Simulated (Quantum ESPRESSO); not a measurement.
# PtS2 (P-3m1): functionals and potentials for phonons, part 2 of 6

Wanted: the same phonon run on PtS2 (P-3m1) at several levels.

Quantum ESPRESSO 7.5; DFT LDA, scalar-relativistic, plane waves, JTH PAW pseudopotentials.

So far. Step 2 (A probe with smearing): A gap of 0.84 eV opens on this mesh, so the crystal is taken as an insulator; the start stands at 3.9 GPa. Step 4 (Self-consistent run for the response): The cell stands at -0.12 GPa, close enough for phonons.

### Step 5. Zone-centre response

At q = 0 one unit cell holds all displacements; symmetry groups them into irreducible representations that are solved one by one. With smeared occupations no response to a homogeneous field can be asked.

Contents of ph.in:

```
phonons
&INPUTPH
  prefix       = 'x'
  outdir       = './tmp'
  fildyn       = 'g.dyn'
  tr2_ph       = 1.0d-18
  alpha_mix(1) = 0.4
  nmix_ph      = 8
/
0.000000000000 0.000000000000 0.000000000000
```

The run is started by

```console
OMP_NUM_THREADS=1 mpirun -n 4 ph.x -nk 4 -in ph.in > ph.out
```

Log:

```text
[banners, grids, parts of the stress and lines that vanish by symmetry left out]
[banner, memory and clock lines left out]
Program PHONON v.7.5

     ./tmp/x.save/

     file Pt.upf: wavefunction(s)  6S 0S 6P 0P 5D 0D renormalized
     file S.upf: wavefunction(s)  3S 0S 3P 0P renormalized

     IMPORTANT: XC functional enforced from input :
     Exchange-correlation= PW
                           (   1   4   0   0   0   0   0)
     Any further DFT definition will be discarded
     Please, verify this is what you really want

     G-vector sticks info

     Check: negative core charge=   -0.000004

     negative rho (up, down):  1.014E-01 0.000E+00
     Reading collected, re-writing distributed wavefunctions in ./tmp/

     Number and degeneracy of irreps per q-point
       N         xq(1)         xq(2)         xq(3)   N irreps
       1   0.000000000   0.000000000   0.000000000       6
        1   2   1   1   2   2

     Calculation of q =    0.0000000   0.0000000   0.0000000

     phonons

     bravais-lattice index     =            4
     lattice parameter (alat)  =       6.7317  a.u.
     unit-cell volume          =     336.9513 (a.u.)^3
     number of atoms/cell      =            3
     number of atomic types    =            2
     kinetic-energy cut-off    =      40.0000  Ry
     charge density cut-off    =     200.0000  Ry
     convergence threshold     =      1.0E-18
     beta                      =       0.4000
     number of iterations used =            8
     Exchange-correlation= PW
                           (   1   4   0   0   0   0   0)

     celldm(1)=    6.73172  celldm(2)=    0.00000  celldm(3)=    1.27543
     celldm(4)=    0.00000  celldm(5)=    0.00000  celldm(6)=    0.00000

     crystal axes: (cart. coord. in units of alat)
               a(1) = (  1.0000  0.0000  0.0000 )
               a(2) = ( -0.5000  0.8660  0.0000 )
               a(3) = (  0.0000  0.0000  1.2754 )

     reciprocal axes: (cart. coord. in units 2 pi/alat)
               b(1) = (  1.0000  0.5774 -0.0000 )
               b(2) = (  0.0000  1.1547  0.0000 )
               b(3) = (  0.0000 -0.0000  0.7840 )

     Atoms inside the unit cell:

     Cartesian axes

     site n.  atom      mass           positions (alat units)
        1  Pt    195.0840   tau(    1) = (    0.00000    0.00000    0.00000  )
        2  S      32.0600   tau(    2) = (   -0.00000    0.57735    0.33403  )
        3  S      32.0600   tau(    3) = (    0.50000    0.28868    0.94141  )

     Computing dynamical matrix for
                    q = (   0.0000000   0.0000000   0.0000000 )

     13 Sym.Ops. (with q -> -q+G )

     G cutoff =  229.5740  (  16083 G-vectors)     FFT grid: ( 32, 32, 40)
     G cutoff =  183.6592  (  11525 G-vectors)  smooth grid: ( 27, 27, 36)

     number of k points=   238  Gaussian smearing, width (Ry)=  0.0030

     PseudoPot. # 1 for Pt read from file:
     ./pseudo/Pt.upf
     Pseudo is Projector augmented-wave + core cor, Zval = 10.0
     Shape of augmentation charge: SINC**2
     Using radial grid of 1126 points,  6 beta functions with:
                l(1) =   0
                l(2) =   0
                l(3) =   1
                l(4) =   1
                l(5) =   2
                l(6) =   2
     Q(r) pseudized with 0 coefficients

     PseudoPot. # 2 for S  read from file:
     ./pseudo/S.upf
     Pseudo is Projector augmented-wave + core cor, Zval =  6.0
     Shape of augmentation charge: SINC**2
     Using radial grid of  999 points,  4 beta functions with:
                l(1) =   0
                l(2) =   0
                l(3) =   1
                l(4) =   1
     Q(r) pseudized with 0 coefficients

     Mode symmetry, D_3d (-3m)  point group:

     Atomic displacements:
     There are    6 irreducible representations

     Representation     1      1 modes -  To be done

     Representation     2      2 modes -  To be done

     Representation     3      1 modes -  To be done

     Representation     4      1 modes -  To be done

     Representation     5      2 modes -  To be done

     Representation     6      2 modes -  To be done

     Alpha used in Ewald sum =   1.9000

     negative rho (up, down):  1.014E-01 0.000E+00

     Representation #   1 mode #   1

     Self-consistent Calculation

     Pert. #  1: Fermi energy shift (Ry) =    -1.8044E-02     0.0000E+00

      iter #   1   av.it.:   9.2
      thresh= 1.000E-02 alpha_mix =  0.400 |ddv_scf|^2 =  2.788E-05

     Pert. #  1: Fermi energy shift (Ry) =     2.7752E-02     0.0000E+00

      iter #   2   av.it.:  14.7
      thresh= 5.280E-04 alpha_mix =  0.400 |ddv_scf|^2 =  7.507E-06

     Pert. #  1: Fermi energy shift (Ry) =     2.9423E-02     0.0000E+00

      iter #   3   av.it.:  14.7
      thresh= 2.740E-04 alpha_mix =  0.400 |ddv_scf|^2 =  7.674E-07

     Pert. #  1: Fermi energy shift (Ry) =     3.0517E-02     0.0000E+00

      iter #   4   av.it.:  14.2
      thresh= 8.760E-05 alpha_mix =  0.400 |ddv_scf|^2 =  6.495E-09

     Pert. #  1: Fermi energy shift (Ry) =     3.0932E-02     0.0000E+00

      iter #   5   av.it.:  15.0
      thresh= 8.059E-06 alpha_mix =  0.400 |ddv_scf|^2 =  1.497E-10

     Pert. #  1: Fermi energy shift (Ry) =     3.0579E-02     0.0000E+00

      iter #   6   av.it.:  13.0
      thresh= 1.224E-06 alpha_mix =  0.400 |ddv_scf|^2 =  3.373E-11

     Pert. #  1: Fermi energy shift (Ry) =     3.0292E-02     0.0000E+00

      iter #   7   av.it.:  14.3
      thresh= 5.808E-07 alpha_mix =  0.400 |ddv_scf|^2 =  1.208E-13

     Pert. #  1: Fermi energy shift (Ry) =     3.0278E-02     0.0000E+00

      iter #   8   av.it.:  14.8
      thresh= 3.476E-08 alpha_mix =  0.400 |ddv_scf|^2 =  1.350E-14

     Pert. #  1: Fermi energy shift (Ry) =     3.0277E-02     0.0000E+00

      iter #   9   av.it.:  12.7
      thresh= 1.162E-08 alpha_mix =  0.400 |ddv_scf|^2 =  2.624E-15

     Pert. #  1: Fermi energy shift (Ry) =     3.0277E-02     0.0000E+00

      iter #  10   av.it.:  13.8
      thresh= 5.123E-09 alpha_mix =  0.400 |ddv_scf|^2 =  1.623E-17

     Pert. #  1: Fermi energy shift (Ry) =     3.0277E-02     0.0000E+00

      iter #  11   av.it.:  14.3
      thresh= 4.029E-10 alpha_mix =  0.400 |ddv_scf|^2 =  1.619E-19

     End of self-consistent calculation

     Convergence has been achieved

     Representation #   2 modes #   2   3

     Self-consistent Calculation
      iter #   1   av.it.:   8.4
      thresh= 1.000E-02 alpha_mix =  0.400 |ddv_scf|^2 =  4.418E-07
      iter #   2   av.it.:  15.3
      thresh= 6.647E-05 alpha_mix =  0.400 |ddv_scf|^2 =  2.740E-08
      iter #   3   av.it.:  15.6
      thresh= 1.655E-05 alpha_mix =  0.400 |ddv_scf|^2 =  1.367E-09
[...]
End of self-consistent calculation

     Convergence has been achieved

     Representation #   3 mode #   4

     Self-consistent Calculation
[...]
End of self-consistent calculation

     Convergence has been achieved

     Representation #   4 mode #   5

     Self-consistent Calculation
[...]
End of self-consistent calculation

     Convergence has been achieved

     Representation #   5 modes #   6   7

     Self-consistent Calculation
[...]
End of self-consistent calculation

     Convergence has been achieved

     Representation #   6 modes #   8   9

     Self-consistent Calculation
[...]
iter #   4   av.it.:  16.1
      thresh= 3.453E-06 alpha_mix =  0.400 |ddv_scf|^2 =  4.040E-11
      iter #   5   av.it.:  15.6
      thresh= 6.356E-07 alpha_mix =  0.400 |ddv_scf|^2 =  1.237E-12
      iter #   6   av.it.:  14.2
      thresh= 1.112E-07 alpha_mix =  0.400 |ddv_scf|^2 =  2.301E-13
      iter #   7   av.it.:  15.5
      thresh= 4.797E-08 alpha_mix =  0.400 |ddv_scf|^2 =  5.115E-15
      iter #   8   av.it.:  15.5
      thresh= 7.152E-09 alpha_mix =  0.400 |ddv_scf|^2 =  2.814E-17
      iter #   9   av.it.:  15.2
      thresh= 5.304E-10 alpha_mix =  0.400 |ddv_scf|^2 =  4.435E-18
      iter #  10   av.it.:  16.4
      thresh= 2.106E-10 alpha_mix =  0.400 |ddv_scf|^2 =  3.672E-20

     End of self-consistent calculation

     Convergence has been achieved

     Number of q in the star =    1
     List of q in the star:
          1   0.000000000   0.000000000   0.000000000

     Diagonalizing the dynamical matrix

     q = (    0.000000000   0.000000000   0.000000000 )

 **************************************************************************
     freq (    1) =      -0.038076 [THz] =      -1.270087 [cm-1]
     freq (    2) =      -0.024692 [THz] =      -0.823628 [cm-1]
     freq (    3) =      -0.024692 [THz] =      -0.823628 [cm-1]
     freq (    4) =       8.996946 [THz] =     300.105814 [cm-1]
     freq (    5) =       8.996946 [THz] =     300.105814 [cm-1]
     freq (    6) =       9.401156 [THz] =     313.588798 [cm-1]
     freq (    7) =       9.401156 [THz] =     313.588798 [cm-1]
     freq (    8) =       9.758079 [THz] =     325.494489 [cm-1]
     freq (    9) =      10.055127 [THz] =     335.402921 [cm-1]
 **************************************************************************

     Mode symmetry, D_3d (-3m)  point group:

     freq (   1-   1) =         -1.3  [cm-1]   --> A_2u L_2'       I
     freq (   2-   3) =         -0.8  [cm-1]   --> E_u  L_3'       I
     freq (   4-   5) =        300.1  [cm-1]   --> E_g  L_3        R
     freq (   6-   7) =        313.6  [cm-1]   --> E_u  L_3'       I
     freq (   8-   8) =        325.5  [cm-1]   --> A_2u L_2'       I
     freq (   9-   9) =        335.4  [cm-1]   --> A_1g L_1        R
```

It took 11 min on 4 MPI ranks of Arm Neoverse V2, shared host.

This step gave:

```yaml
largest_acoustic_frequency_at_the_zone_centre_before_the_sum_rule: -1.27 cm⁻¹
highest_optical_zone_centre_mode_no_lo_to_term: 335.4 cm⁻¹
lowest_optical_zone_centre_mode: 300.1 cm⁻¹
```

The acoustic modes at Γ come out as far as 1.3 cm⁻¹ from zero, where they should vanish, a small numerical error.

### Step 6. Zone-centre analysis

A rigid shift of the crystal must cost nothing, but grids and finite bases break this; the acoustic sum rule is imposed before the matrix is diagonalised again.

Contents of dynmat.in:

```
&INPUT
  fildyn = 'g.dyn'
  asr    = 'crystal'
  fileig = 'dynmat.eig'
/
```

The run is started by

```console
dynmat.x -in dynmat.in > dynmat.out
```

Log:

```text
[banner, memory and clock lines left out]
Program DYNMAT v.7.5

     Reading Dynamical Matrix from file g.dyn
     ...Force constants read
     ...epsilon and Z* not read (not found on file)
     Acoustic Sum Rule: || Z*(ASR) - Z*(orig)|| =    0.000000E+00
     Acoustic Sum Rule: ||dyn(ASR) - dyn(orig)||=    2.140047E-05
     A direction for q was not specified:TO-LO splitting will be absent

     Polarizability (A^3 units)
     multiply by 1.000000 for Clausius-Mossotti correction
         0.000000    0.000000    0.000000
         0.000000    0.000000    0.000000
         0.000000    0.000000    0.000000

     IR activities are in (D/A)^2/amu units

# mode   [cm-1]    [THz]      IR
    1     -0.00   -0.0000    0.0000
    2      0.00    0.0000    0.0000
    3      0.00    0.0000    0.0000
    4    300.11    8.9969    0.0000
    5    300.11    8.9969    0.0000
    6    313.59    9.4011    0.0000
    7    313.59    9.4011    0.0000
    8    325.49    9.7581    0.0000
    9    335.40   10.0551    0.0000

[end of the log left out, with the tail of the file of modes that dynmat.x writes under the same name]
```

Elapsed: 0.47 s, on 1 thread.

Unit eigenvectors of the mass-weighted matrix after the sum rule; no LO-TO term. The modes at Γ (shares of kinetic energy by element, %):

```
mode  frequency (cm⁻¹)  symmetry  Pt %  S %
   1               0.0  acoustic    75   25
   2               0.0  acoustic    75   25
   3               0.0  acoustic    75   25
   4             300.1        Eg     0  100
   5             300.1        Eg     0  100
   6             313.6        Eu    25   75
   7             313.6        Eu    25   75
   8             325.5       A2u    25   75
   9             335.4       A1g     0  100
```

Displacements in mode 5 (300.1 cm⁻¹), the largest set to 1:
```
Pt1  0.00  0.00  0.00
S2   1.00 -0.06  0.00
S3  -1.00  0.06  0.00
```

Displacements in mode 6 (313.6 cm⁻¹), the largest set to 1:
```
Pt1 -0.33  0.14  0.00
S2   1.00 -0.41  0.00
S3   1.00 -0.41  0.00
```

The rule moves no optical mode by more than 0.1 cm⁻¹.

### Step 7. Relaxation, PBE+D3(BJ), GBRV ultrasoft

Each level has its own equilibrium cell, and frequencies belong to that cell.

The potential files change with the level, under the same file names as before.

This step: DFT PBE+D3(BJ), scalar-relativistic, plane waves, GBRV ultrasoft pseudopotentials (Quantum ESPRESSO 7.5).

Contents of relax.in:

```
&CONTROL
  calculation   = 'vc-relax'
  prefix        = 'x'
  outdir        = './tmp'
  pseudo_dir    = './pseudo'
  tprnfor       = .true.
  tstress       = .true.
  forc_conv_thr = 2.0d-05
  etot_conv_thr = 1.0d-07
  nstep         = 40
/
&SYSTEM
  ibrav           = 4
  celldm(1)       = 6.73172207
  celldm(3)       = 1.27543403
  nat             = 3
  ntyp            = 2
  ecutwfc         = 48
  ecutrho         = 288.0
  occupations     = 'smearing'
  smearing        = 'mv'
  degauss         = 0.02
  vdw_corr        = 'grimme-d3'
  dftd3_version   = 4
  dftd3_threebody = .false.
/
&ELECTRONS
  conv_thr         = 1.0d-11
  mixing_beta      = 0.7
  electron_maxstep = 100
/
&IONS
/
&CELL
  press_conv_thr = 0.2
/
ATOMIC_SPECIES
 Pt    195.0840  Pt.upf
 S      32.0600  S.upf
ATOMIC_POSITIONS crystal
 Pt     0.000000000   0.000000000   0.000000000
 S      0.333333333   0.666666667   0.261894238
 S      0.666666667   0.333333333   0.738105762
K_POINTS automatic
 12 12 8 0 0 0
```

The run is started by

```console
OMP_NUM_THREADS=1 mpirun -n 4 pw.x -nk 4 -in relax.in > relax.out
```

Log:

```text
[banners, grids, parts of the stress and lines that vanish by symmetry left out]
[banner, memory and clock lines left out]
Program PWSCF v.7.5

[...]
kinetic-energy cutoff     =      48.0000  Ry
     charge density cutoff     =     288.0000  Ry
     scf convergence threshold =      1.0E-11
[...]
energy convergence thresh.=      1.0E-07
     force convergence thresh. =      2.0E-05
     press convergence thresh. =      2.0E-01
     Exchange-correlation=  SLA  PW   PBX  PBC
                           (   1   4   3   4   0   0   0)
[...]
12 Sym. Ops., with inversion, found
[...]
number of k points=   131  Marzari-Vanderbilt smearing, width (Ry)=  0.0200
[...]
End of self-consistent calculation
[...]
the Fermi energy is    12.8415 ev
!    total energy              =    -259.06164782 Ry
[...]
number of k points=   131  Marzari-Vanderbilt smearing, width (Ry)=  0.0200
[...]
c_bands:  1 eigenvalues not converged
     c_bands:  1 eigenvalues not converged
     c_bands:  1 eigenvalues not converged
     c_bands:  1 eigenvalues not converged
     c_bands:  1 eigenvalues not converged
     c_bands:  1 eigenvalues not converged
[...]
End of self-consistent calculation
[...]
the Fermi energy is    12.2175 ev
!    total energy              =    -259.06274875 Ry
[...]
convergence has been achieved in  15 iterations
[...]
atom    1 type  1   force =     0.00000000   -0.00000000   -0.00000000
     atom    2 type  2   force =     0.00000000    0.00000000   -0.00001749
     atom    3 type  2   force =    -0.00000000   -0.00000000    0.00001749
     Total force =     0.000025     Total SCF correction =     0.000000
[...]
total   stress  (Ry/bohr**3)                   (kbar)     P=        0.28
[...]
XML data file, charge density, pseudopotentials, collected wavefunctions
```

Elapsed: 3 min, on 4 MPI ranks.

The steps of the relaxation:

```
step  energy less that of the first step (eV)  largest force (eV/Å)  pressure (GPa)  volume (Å³)
   1                                   0.0000                0.2780            3.74        49.93
   2                                  -0.0130                0.0249            0.18        50.89
   3                                  -0.0131                0.0308            0.08        50.94
   4                                  -0.0133                0.0330            0.02        51.00
   5                                  -0.0136                0.0317           -0.02        51.08
   6                                  -0.0139                0.0260           -0.05        51.20
   7                                  -0.0141                0.0138           -0.04        51.36
   8                                  -0.0142                0.0033           -0.01        51.46
   9                                  -0.0142                0.0017           -0.01        51.47
  10                                  -0.0142                0.0004            0.00        51.46
  11                                  -0.0150                0.0004            0.03        51.46
```

```
conventional cell, symmetrised  before  after  change
                         a (Å)   3.562  3.583  +0.6 %
                         b (Å)   3.562  3.583  +0.6 %
                         c (Å)   4.543  4.629  +1.9 %
              volume (Å³/atom)   16.64  17.15  +3.1 %
```

Final coordinates:

```cif
data_structure
_symmetry_space_group_name_H-M 'P 1'
_symmetry_Int_Tables_number 1
_cell_length_a 3.5830
_cell_length_b 3.5830
_cell_length_c 4.6290
_cell_angle_alpha 90.000
_cell_angle_beta 90.000
_cell_angle_gamma 120.000
_cell_volume 51.46
loop_
_atom_site_label
_atom_site_type_symbol
_atom_site_fract_x
_atom_site_fract_y
_atom_site_fract_z
_atom_site_occupancy
Pt1 Pt 0.00000 0.00000 0.00000 1
S2 S 0.33333 0.66667 0.26027 1
S3 S 0.66667 0.33333 0.73973 1
```

Read from the output:

```yaml
volume_per_atom: 17.15 Å³
pressure: 0.028 GPa
```

The volume changes by +3.1 % from the cell with which this run began.

### Step 8. Self-consistent run for the response, PBE+D3(BJ), GBRV ultrasoft

Contents of scf.in:

```
&CONTROL
  calculation = 'scf'
  prefix      = 'x'
  outdir      = './tmp'
  pseudo_dir  = './pseudo'
  tprnfor     = .true.
  tstress     = .true.
/
&SYSTEM
  ibrav           = 4
  celldm(1)       = 6.77087662
  celldm(3)       = 1.29192586
  nat             = 3
  ntyp            = 2
  ecutwfc         = 40.0
  ecutrho         = 240.0
  occupations     = 'smearing'
  smearing        = 'mv'
  degauss         = 0.02
  vdw_corr        = 'grimme-d3'
  dftd3_version   = 4
  dftd3_threebody = .false.
/
&ELECTRONS
  conv_thr         = 1.0d-12
  mixing_beta      = 0.7
  electron_maxstep = 100
/
ATOMIC_SPECIES
 Pt    195.0840  Pt.upf
 S      32.0600  S.upf
ATOMIC_POSITIONS crystal
 Pt     0.000000000   0.000000000   0.000000000
 S      0.333333333   0.666666667   0.260271215
 S      0.666666667   0.333333333   0.739728785
K_POINTS automatic
 12 12 8 0 0 0
```

The run is started by

```console
OMP_NUM_THREADS=1 mpirun -n 4 pw.x -nk 4 -in scf.in > scf.out
```

Log:

```text
[banners, grids, parts of the stress and lines that vanish by symmetry left out]
[banner, memory and clock lines left out]
Program PWSCF v.7.5

[...]
kinetic-energy cutoff     =      40.0000  Ry
     charge density cutoff     =     240.0000  Ry
     scf convergence threshold =      1.0E-12
[...]
Exchange-correlation=  SLA  PW   PBX  PBC
                           (   1   4   3   4   0   0   0)
[...]
12 Sym. Ops., with inversion, found
[...]
number of k points=   131  Marzari-Vanderbilt smearing, width (Ry)=  0.0200
[...]
End of self-consistent calculation
[...]
the Fermi energy is    12.2176 ev
!    total energy              =    -259.06132893 Ry
[...]
convergence has been achieved in  13 iterations
[...]
atom    1 type  1   force =     0.00000000    0.00000000    0.00000000
     atom    2 type  2   force =    -0.00000000   -0.00000000    0.00004314
     atom    3 type  2   force =     0.00000000   -0.00000000   -0.00004314
     Total force =     0.000061     Total SCF correction =     0.000001
[...]
total   stress  (Ry/bohr**3)                   (kbar)     P=       -2.24
[...]
XML data file, charge density, pseudopotentials, collected wavefunctions
```

Run time: 20 s. Hardware: 4 MPI ranks.

This step gave:

```
pressure : -0.2237 GPa
```

(Part 2 of 6 ends here.)

[Host names and launcher messages were left out of these logs when they were recorded.]

[Logs are printed without paths, hosts, clocks, repeated set-up lines and the standing remarks that a program may print on its own settings, such as how far it seeks lower states.]

[Hosts, paths, dates, database ids (printed as entryN), source tags and the programs' standing remarks are cut or masked in the printed files.]
